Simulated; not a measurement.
# How well the gap of CsAuBr3 (I4/mmm) can be computed, part 2 of 2

The study climbs from cheap functionals to G0W0 on CsAuBr3 (I4/mmm) and then asks what each convergence step is worth.

Density functionals, hybrids, G0W0, plane waves, PAW. Known limits of the many-body steps: not at the basis limit; d shell near the gap, gap tends to lie low; no spin-orbit coupling.

So far. Step 5 (HSE06+SOC): The gap stands −0.02 eV against HSE06. Step 6 (G0W0, 4×4×4 mesh, 772 empty bands, screening to 100 eV …): The gap on the mesh goes from 0.90 eV to 1.63 eV, a correction of +0.73 eV. Between the two edge states, bare exchange in place of the xc potential would open the gap by 4.50 eV, and correlation takes back 3.77 eV. The start differs from the 0.86 eV found before because this mesh misses an edge (the files differ too).

In doubt: one-shot GW on d or f shells is unsure (steps 6, 7, 8, 9, 10), so the values of those runs are not to be relied on; masses and optical values from hybrid runs of this build are listed as unsure (step 10), which bears on the screening that GW takes from such a start.

### Step 7. G0W0, 4×4×4 mesh, 1564 empty bands, screening to 160 eV, hard PAW files

Level of this step: G0W0 on LDA, plane waves, PAW.

Bands and screening cutoff are moved together, since each hides the error of the other.

The input, input.yaml:

```yaml
crystal:
  lattice:
    - [-3.8796, 3.8796, 5.65395]
    - [3.8796, -3.8796, 5.65395]
    - [3.8796, 3.8796, -5.65395]
  atoms:
    - { symbol: Cs, position: [0.75, 0.25, 0.5] }
    - { symbol: Cs, position: [0.25, 0.75, 0.5] }
    - { symbol: Au, position: [0.0, 0.0, 0.0] }
    - { symbol: Au, position: [0.5, 0.5, 0.0] }
    - { symbol: Br, position: [0.222, 0.222, 0.444] }
    - { symbol: Br, position: [0.222, 0.778, 0.0] }
    - { symbol: Br, position: [0.778, 0.778, 0.556] }
    - { symbol: Br, position: [0.778, 0.222, 0.0] }
    - { symbol: Br, position: [0.7122, 0.7122, 0.0] }
    - { symbol: Br, position: [0.2878, 0.2878, 0.0] }
kpoints:
  mp_grid: { grid: [4, 4, 4] }
hamiltonian:
  xc: lda
  pseudopotentials: { kind: paw, source: dft }
scf:
  occupations: { method: fixed }
gw:
  n_empty_bands: 1564
  ecut_chi: 160.0
  qp_bands: [v3, c3]
  qp_kpoints: band_edges
  screening: { model: contour_deformation }
```

Command:

```sh
$ dft run input.yaml --threads 16 --pin off --max-ram 82944MiB --backend cuda --events-out ev --progress --plain --runs-dir out --devices 1 --max-vram 78GiB
```

Numbers of over 12 decimals in the logs are rounded to 6 here.

The program printed:

```text
GPUs: using 1 of 1 available (devices: 1).
[...]
Crystal: 10 atoms, lattice volume = 340.397 Å³
Basis set: ecut = 680 eV, 13677 PW (Γ)
Bands: 95, of which v1, the nominal top of the filled ones, is band 79 counted from 1 (78 counted from 0)
Symmetry: 16 space group operations
[...]
k-points: 13 of 64
[...]
9    77      4.5489   -19.9107     2.7478   -16.3390  0.6984     3.6210     3.7250  root ?
[...]
12    78      4.6466   -23.7532     3.2644   -19.7420  0.6836     3.8283     3.8997  root
    12    79      4.6576   -20.0763     2.7163   -16.5317  0.7015     3.7259     3.8294  root ?
    12    80      6.9666   -20.3513    -2.5517   -23.2228  0.6794     7.2963     7.2864  root
    12    81      9.5178   -13.8749    -4.3800   -18.8372  0.6628    10.0815    10.1001  root
    12    82     10.5338    -4.9179    -3.9457    -9.4427  0.7686    11.1389    11.1128  root
[key lines of the parts left out:]
SCF converged after 10 iterations
```

Elapsed: 3.1 min, on 1 × NVIDIA GB200 (shared by 2 runs) with 16 threads of Arm Neoverse V2, shared host; peak memory 14 GiB; 7.2 min of CPU time.

Numbers from this step:

| Item | Value |
| --- | --- |
| bands summed | 1643 |
| RPA ε∞ on this mesh (eigenvalues) | 3.898, 11.72, 11.72 |
| plane waves in the screening matrix | 1519 |
| G0W0 gap on the mesh | 1.626 eV |
| k of the valence top | 0.25, -0.25, 0.25 |
| k of the conduction bottom | 0.25, -0.25, 0.25 |
| starting gap on the mesh | 0.9012 eV |
| least direct G0W0 gap on the computed points | 1.626 eV |

Against the run with 4×4×4 mesh, 772 empty bands, screening to 100 eV, hard PAW files, the gap moves by −0.001 eV.

### Step 8. G0W0, 4×4×4 mesh, 2873 empty bands, screening to 240 eV, hard PAW files

input.yaml: that of step 7 with these lines changed.

```diff
@@ -24,4 +24,4 @@
 gw:
-  n_empty_bands: 1564
-  ecut_chi: 160.0
+  n_empty_bands: 2873
+  ecut_chi: 240.0
   qp_bands: [v3, c3]
```

The program printed:

```text
GPUs: using 1 of 1 available (devices: 1).
[...]
Crystal: 10 atoms, lattice volume = 340.397 Å³
Basis set: ecut = 680 eV, 13677 PW (Γ)
Bands: 95, of which v1, the nominal top of the filled ones, is band 79 counted from 1 (78 counted from 0)
Symmetry: 16 space group operations
[...]
k-points: 13 of 64
[...]
SCF iter   1: F=—  HF=-73140.623370 eV  |F-HF|=—  |Δ(HF+E_count)|=         —  Δρ=4.53e-2  dr2=1.50e1  ethr=3.10e-3  ⟨swp⟩=11.9  Hψ=5249  notcnv=0  defer=179
[...]
SCF iter   6: F=—  HF=-73134.469728 eV  |F-HF|=—  |Δ(HF+E_count)|=   7.55e-3  Δρ=8.38e-4  dr2=3.05e-3  ethr=1.82e-5  ⟨swp⟩=5.0  Hψ=2186  notcnv=0  defer=182
[...]
SCF iter   8: F=—  HF=-73134.469557 eV  |F-HF|=—  |Δ(HF+E_count)|=   8.37e-5  Δρ=6.05e-5  dr2=9.89e-6  ethr=6.81e-8  ⟨swp⟩=3.2  Hψ=2561  notcnv=0  defer=182
[...]
SCF iter  10: F=-73134.469558 eV  HF=-73134.469558 eV  |F-HF|=7.14e-9  |Δ(HF+E_count)|=   3.92e-7  Δρ=2.86e-6  dr2=3.61e-8  ethr=6.33e-11  ⟨swp⟩=29.5  Hψ=11761  notcnv=0
SCF 1 converged in 10 iterations: F = -73134.469558 eV  dr2 = 3.61e-8
[...]
SCF converged after 10 iterations
[...]
3    80      6.5277   -19.4319    -2.4266   -22.0263  0.7038     6.6971     6.6956  root
     3    81      8.1645   -13.3558    -3.8935   -17.6937  0.7242     8.6078     8.6090  root
     3    82      9.7858    -5.0145    -3.8931    -9.4329  0.7746    10.3293    10.3110  root
     4    77      4.4814   -21.7134     2.7096   -18.1825  0.6904     3.5532     3.6601  root ?
     4    78      4.5602   -23.1808     3.0033   -19.3738  0.6825     3.6574     3.7566  root
     4    79      4.6841   -22.1702     2.8937   -18.4292  0.6915     3.7110     3.8368  root ?
     4    80      6.6706   -19.7438    -2.3048   -22.1732  0.7018     6.7961     6.7953  root
     4    81      9.0854   -12.1665    -4.3686   -16.9900  0.7306     9.5633     9.5402  root
     4    82      9.7969   -10.8261    -4.5463   -15.8380  0.7205    10.2892    10.2625  root
     5    77      4.4647   -23.2206     3.1757   -19.2383  0.6766     3.5531     3.6580  root ?
     5    78      4.6653   -23.1370     2.9322   -19.3813  0.6884     3.7360     3.8418  root ?
     5    79      5.1294   -22.7477     1.5594   -20.6191  0.7070     4.5359     4.5602  root
     5    80      6.0861   -18.3889    -2.2994   -20.8482  0.7178     6.2470     6.2460  root
     5    81      8.7857   -11.2561    -4.2266   -15.9269  0.7312     9.2420     9.2300  root
     5    82      9.0092   -10.6731    -4.2917   -15.4743  0.7575     9.5253     9.5187  root
     6    77      4.5166   -23.0506     3.0014   -19.2485  0.6813     3.6181     3.7159  root
     6    78      4.6046   -22.3830     2.9855   -18.5554  0.6877     3.6384     3.7625  root ?
     6    79      4.8237   -23.0854     1.9515   -20.5082  0.6991     4.1629     4.1981  root
     6    80      6.4976   -18.9703    -2.4187   -21.5553  0.7074     6.6654     6.6640  root
     6    81      8.5976   -11.7652    -4.1655   -16.3827  0.7426     9.0731     9.0496  root
     6    82      9.9603   -11.1154    -4.5624   -16.1855  0.7530    10.4881    10.4680  root
     7    77      4.4588   -22.0518     3.0540   -18.1355  0.6885     3.4489     3.5966  root ?
     7    78      4.5641   -22.2099     2.9813   -18.3870  0.6872     3.5980     3.7224  root ?
     7    79      4.5641   -22.2099     2.9813   -18.3870  0.6872     3.5980     3.7224  root ?
     7    80      6.8963   -19.6215    -2.5338   -22.3178  0.6939     7.0605     7.0588  root
     7    81      9.3706   -11.8222    -4.5415   -16.7831  0.6911     9.7977     9.7900  root
     7    82     10.2874   -12.8918    -4.9334   -18.3390  0.7048    10.8516    10.8012  root
     8    77      4.6509   -22.7794     3.0138   -18.9243  0.6877     3.6876     3.8096  root ?
     8    78      4.6509   -22.7794     3.0138   -18.9243  0.6877     3.6876     3.8096  root ?
     8    79      4.6652   -20.0996     2.5514   -16.5560  0.7017     3.6094     3.6730  root
     8    80      6.9693   -20.3601    -2.6993   -23.2322  0.6777     7.1445     7.1420  root
     8    81      8.2498   -12.5462    -3.9641   -16.9478  0.7232     8.6892     8.6873  root
     8    82      9.7948    -5.4348    -3.8982    -9.8607  0.7760    10.3384    10.3225  root
     9    77      4.5489   -19.9107     2.5922   -16.3390  0.6983     3.5014     3.5693  root
     9    78      4.6471   -23.3667     3.1019   -19.4296  0.6852     3.6942     3.8119  root ?
[...]
10    77      4.6093   -22.8891     3.0634   -18.9919  0.6853     3.6580     3.7754  root ?
    10    78      4.7085   -22.8684     3.0141   -19.0078  0.6889     3.7373     3.8620  root ?
[...]
11    77      4.5932   -23.7998     3.2182   -19.7554  0.6811     3.6536     3.7669  root ?
    11    78      4.6651   -22.8251     3.0300   -18.9535  0.6874     3.7014     3.8235  root ?
    11    79      4.8069   -23.3500     1.8835   -20.8679  0.7001     4.1776     4.2083  root
    11    80      6.4592   -18.8668    -2.4390   -21.4824  0.7088     6.6375     6.6359  root
    11    81      9.7707   -13.1137    -4.6943   -18.2447  0.7098    10.2301    10.2074  root
    11    82      9.8824   -12.3221    -4.6334   -17.4863  0.7486    10.4270    10.4131  root
    12    77      4.6466   -23.7532     3.1764   -19.7420  0.6840     3.6944     3.8117  root ?
    12    78      4.6466   -23.7532     3.1764   -19.7420  0.6840     3.6944     3.8117  root ?
    12    79      4.6576   -20.0763     2.5544   -16.5317  0.7014     3.6032     3.6674  root
    12    80      6.9666   -20.3513    -2.6992   -23.2228  0.6778     7.1413     7.1389  root
    12    81      9.5178   -13.8749    -4.5125   -18.8372  0.6622     9.9611     9.9676  root
    12    82     10.5338    -4.9179    -3.9818    -9.4427  0.7686    11.0991    11.0767  root
```

Elapsed: 8.4 min, on 1 × NVIDIA GB200 (shared by 2 runs) with 16 threads; peak memory 37 GiB; 19 min of CPU time.

Numbers from this step:

* bands summed: 2952
* RPA ε∞ on this mesh (eigenvalues): 3.897, 11.72, 11.72
* plane waves in the screening matrix: 2799
* q-points in the mesh: 64
* G0W0 gap on the mesh: 1.614 eV
* k of the valence top: 0.25, -0.25, 0.25
* k of the conduction bottom: 0.25, -0.25, 0.25
* starting gap on the mesh: 0.9012 eV
* Z at the valence top: 0.7092
* Z at the conduction bottom: 0.7181
* least direct G0W0 gap on the computed points: 1.614 eV

Against the run with 4×4×4 mesh, 1564 empty bands, screening to 160 eV, hard PAW files, the gap moves by −0.012 eV.

Limits: finite bands, cutoff and mesh; d shell near the gap, gap tends to lie low; no spin-orbit coupling. v1 is the top filled band, c1 the lowest empty one. Levels before and after the correction, in eV, zero at the valence-band top of each column:

|  | conduction bottom | valence top |
| --- | --- | --- |
| Kohn-Sham | 0.90 | 0.00 |
| G0W0 | 1.61 | 0.00 |

|  | level | occupation | energy (eV) |
| --- | --- | --- | --- |
| Kohn-Sham | (0.25 -0.25 0.25) v3 | 2 | -0.568 |
| Kohn-Sham | (0.25 -0.25 0.25) v2 | 2 | -0.469 |
| Kohn-Sham | (0.25 -0.25 0.25) v1 | 2 | 0.000 |
| Kohn-Sham | (0.25 -0.25 0.25) c1 | 0 | 0.901 |
| Kohn-Sham | (0.25 -0.25 0.25) c2 | 0 | 3.480 |
| Kohn-Sham | (0.25 -0.25 0.25) c3 | 0 | 4.697 |
| G0W0 | (0.25 -0.25 0.25) v3 | 2 | -0.852 |
| G0W0 | (0.25 -0.25 0.25) v2 | 2 | -0.765 |
| G0W0 | (0.25 -0.25 0.25) v1 | 2 | 0.000 |
| G0W0 | (0.25 -0.25 0.25) c1 | 0 | 1.614 |
| G0W0 | (0.25 -0.25 0.25) c2 | 0 | 4.508 |
| G0W0 | (0.25 -0.25 0.25) c3 | 0 | 5.722 |

How the two edges are built up, in eV (the quasiparticle level is the starting level plus Σx plus Σc less Vxc):

| run | edge | start | Σx | Σc | Vxc | Z | QP |
| --- | --- | --- | --- | --- | --- | --- | --- |
| 851 bands | valence top | 5.18 | -22.81 | 1.81 | -20.78 | 0.71 | 4.96 |
| 851 bands | conduction bottom | 6.08 | -18.35 | -1.96 | -20.82 | 0.72 | 6.58 |
| 1643 bands | valence top | 5.18 | -22.81 | 1.61 | -20.78 | 0.71 | 4.75 |
| 1643 bands | conduction bottom | 6.08 | -18.35 | -2.17 | -20.82 | 0.72 | 6.38 |
| 2952 bands | valence top | 5.18 | -22.81 | 1.48 | -20.78 | 0.71 | 4.63 |
| 2952 bands | conduction bottom | 6.08 | -18.35 | -2.30 | -20.82 | 0.72 | 6.24 |

### Step 9. G0W0@LDA, 6×6×6 mesh, 772 empty bands, screening to 100 eV, hard PAW files

A second mesh at equal bands and cutoff isolates the sampling error. Bands and cutoff differ from the step before, so it is read against an earlier run that matches them.

input.yaml: that of step 8 with these lines changed.

```diff
@@ -17,3 +17,3 @@
 kpoints:
-  mp_grid: { grid: [4, 4, 4] }
+  mp_grid: { grid: [6, 6, 6] }
 hamiltonian:
@@ -24,4 +24,4 @@
 gw:
-  n_empty_bands: 2873
-  ecut_chi: 240.0
+  n_empty_bands: 772
+  ecut_chi: 100.0
   qp_bands: [v3, c3]
```

The program printed:

```text
GPUs: using 1 of 1 available (devices: 1).
[...]
Crystal: 10 atoms, lattice volume = 340.397 Å³
Basis set: ecut = 680 eV, 13677 PW (Γ)
Bands: 95, of which v1, the nominal top of the filled ones, is band 79 counted from 1 (78 counted from 0)
Symmetry: 16 space group operations
[...]
k-points: 30 of 216
[...]
20    80      6.0828   -18.4390    -1.8732   -20.8263  0.7294     6.6084     6.5969  root
    20    81      8.6713   -11.7043    -3.9096   -16.3736  0.7485     9.4779     9.4310  root
[...]
29    79      4.6592   -20.0725     2.8420   -16.5315  0.7077     3.9208     3.9603  root
    29    80      6.9684   -20.3600    -2.3238   -23.2210  0.6851     7.5379     7.5057  root
    29    81      9.5145   -13.8738    -4.1701   -18.8359  0.7021    10.3199    10.3065  root
    29    82     10.5337    -4.9214    -3.8516    -9.4428  0.7766    11.2329    11.2034  root
[key lines of the parts left out:]
SCF converged after 10 iterations
```

Run time: 7.6 min. Hardware: 1 × NVIDIA GB200 (shared by 2 runs) with 16 threads; peak memory 13 GiB.

This step gave:

- bands summed: 851
- RPA ε∞ on this mesh (eigenvalues): 3.910, 9.762, 9.762
- plane waves in the screening matrix: 757
- G0W0 gap on the mesh: 1.662 eV
- k of the valence top: 0.1667, -0.3333, 0.3333
- k of the conduction bottom: 0.1667, -0.3333, 0.3333
- starting gap on the mesh: 0.9175 eV
- least direct G0W0 gap on the computed points: 1.662 eV

Against the run with 4×4×4 mesh, 772 empty bands, screening to 100 eV, hard PAW files, the gap moves by +0.04 eV. A band edge is found at another k point on this mesh.

### Step 10. G0W0@HSE06, 4×4×4 mesh, 1564 empty bands, screening to 160 eV, hard PAW files

One-shot GW remembers its start. Another functional's orbitals and levels show by how much. Bands and cutoff differ from the step before, so it is read against an earlier run that matches them.

This step: G0W0 on HSE06, plane waves, PAW.

input.yaml: that of step 9 with these lines changed.

```diff
@@ -17,5 +17,5 @@
 kpoints:
-  mp_grid: { grid: [6, 6, 6] }
+  mp_grid: { grid: [4, 4, 4] }
 hamiltonian:
-  xc: lda
+  xc: hse06
   pseudopotentials: { kind: paw, source: dft }
@@ -24,4 +24,4 @@
 gw:
-  n_empty_bands: 772
-  ecut_chi: 100.0
+  n_empty_bands: 1564
+  ecut_chi: 160.0
   qp_bands: [v3, c3]
```

The program printed:

```text
GPUs: using 1 of 1 available (devices: 1).
[...]
Crystal: 10 atoms, lattice volume = 340.397 Å³
Basis set: ecut = 680 eV, 13677 PW (Γ)
Bands: 95, of which v1, the nominal top of the filled ones, is band 79 counted from 1 (78 counted from 0)
Symmetry: 16 space group operations
[...]
k-points: 13 of 64
[...]
2    79      4.2170   -21.8236     2.4835   -18.7890  0.7419     3.6520     3.6659  root
     2    80      7.4430   -20.1653    -2.3441   -22.8107  0.7353     7.7485     7.7443  root
     2    81     10.6228   -12.6399    -4.2392   -17.0817  0.7381    10.8284    10.8253  root
[...]
12    79      4.0996   -23.5136     2.7692   -20.2656  0.7328     3.6098     3.6208  root
    12    80      7.3417   -19.8588    -2.5530   -22.7308  0.7321     7.6656     7.6607  root
    12    81     10.5549   -13.1110    -4.0782   -17.4173  0.7337    10.7895    10.7830  root
    12    82     11.4825    -4.6638    -3.5683    -8.3350  0.8106    11.5856    11.5853  root
```

Wall time 12 min (1 × NVIDIA GB200 (shared by 2 runs) with 16 threads); peak memory 16 GiB; 24 min of CPU time.

This step gave:

```yaml
bands_summed: 1643
rpa_eps_infinity_on_this_mesh_eigenvalues: 3.106, 6.532, 6.532
plane_waves_in_the_screening_matrix: 1519
g0w0_gap_on_the_mesh: 2.013 eV
k_of_the_valence_top: 0.25, -0.25, 0.25
k_of_the_conduction_bottom: 0.25, -0.25, 0.25
starting_gap_on_the_mesh: 1.417 eV
least_direct_g0w0_gap_on_the_computed_points: 2.013 eV
```

Against the run with 4×4×4 mesh, 1564 empty bands, screening to 160 eV, hard PAW files on LDA, the gap moves by +0.39 eV, while the start moved by +0.52 eV.

### Step 11. The ladder

Times are wall times on 1 × NVIDIA GB200 (shared by 2 runs) with 16 threads of Arm Neoverse V2, shared host, good to a factor of about two. G0W0 rows are gaps on the mesh, lowered by the amount that the mesh misses the start's edges, a rough step that assumes the same correction there.

| level | gap (eV) | least direct gap (eV) | time |
| --- | --- | --- | --- |
| LDA | 0.86 | 0.88 | 1.5 s |
| LDA+SOC | 0.82 | 0.84 | 2.8 s |
| HSE06 | 1.37 | 1.40 | 19 s |
| HSE06+SOC | 1.34 | 1.37 | 80 s |
| G0W0@LDA (772 empty bands, hard PAW) | 1.58 | - | 58 s |
| G0W0@LDA (1564 empty bands, hard PAW) | 1.58 | - | 3.1 min |
| G0W0@LDA (2873 empty bands, hard PAW) | 1.57 | - | 8.4 min |
| G0W0@LDA (772 empty bands, 6×6×6, hard PAW) | 1.60 | - | 7.6 min |
| G0W0@HSE06 (1564 empty bands, hard PAW) | 1.96 | - | 12 min |

### Step 12. Adding up the best estimate

| term | eV | running total (eV) |
| --- | --- | --- |
| G0W0 on the mesh, top rung | 1.614 | 1.614 |
| to the limit, by a line in one over the bands through the two top rungs | −0.015 | 1.599 |
| band edges off the mesh (read on other files, so rough) | −0.044 | 1.555 |
| spin-orbit change, from LDA | −0.041 | 1.514 |

Changes that are not added in, each against a run with equal bands and cutoff:

| change | eV |
| --- | --- |
| start HSE06 | +0.39 |

### Step 13. Summary of results

```json
{
 "LDA gap": "0.86 eV, indirect (only 27 meV under the direct gap)",
 "HSE06": "1.37 eV",
 "G0W0, top rung on the mesh": "1.61 eV",
 "best estimate, G0W0@LDA with spin-orbit change": "1.51 eV",
 "GW settings of the top rung": "4×4×4 mesh, 2873 empty bands, screening to 240 eV, hard PAW files",
 "known limits": "one-shot GW, static lattice; d shell near the gap, gap tends to lie low"
}
```

**Reading.** The best estimate for G0W0@LDA is 1.51 eV, indirect (only 28 meV under the direct gap) by LDA+SOC, against 0.82 eV at the start (both with spin-orbit coupling). The pair of rungs below gives a limit +0.03 eV away. The term for edges off the mesh assumes that the correction there equals that on the mesh, which is rough. Of the changes left open the largest, +0.39 eV, comes from starting at HSE06. Among the functionals HSE06 comes nearest: −0.19 eV from the estimate without its spin-orbit term (1.56 eV). All runs took 33 min, 95 % of it in G0W0. A d shell, filled or nearly so, lies near the gap. One-shot GW converges very slowly in bands there, not always from below, and on a semilocal start the gap tends to come out low; starts rich in exact exchange can overshoot instead.

[Paths, hosts, dates, memory and timing lines, banners, echoed tables and standing remarks are left out of the program output.]

[Logs are printed without paths, hosts, clocks, repeated set-up lines and the standing remarks that a program may print on its own settings, such as how far it seeks lower states.]

[Runs of the session that timed out or met a known fault of the program may be left out.]

[Cells called generated may have been cut or substituted from an entry of the Crystallography Open Database or the Materials Project.]

[Hosts, paths, dates, database ids (printed as entryN), source tags and the programs' standing remarks are cut or masked in the printed files.]
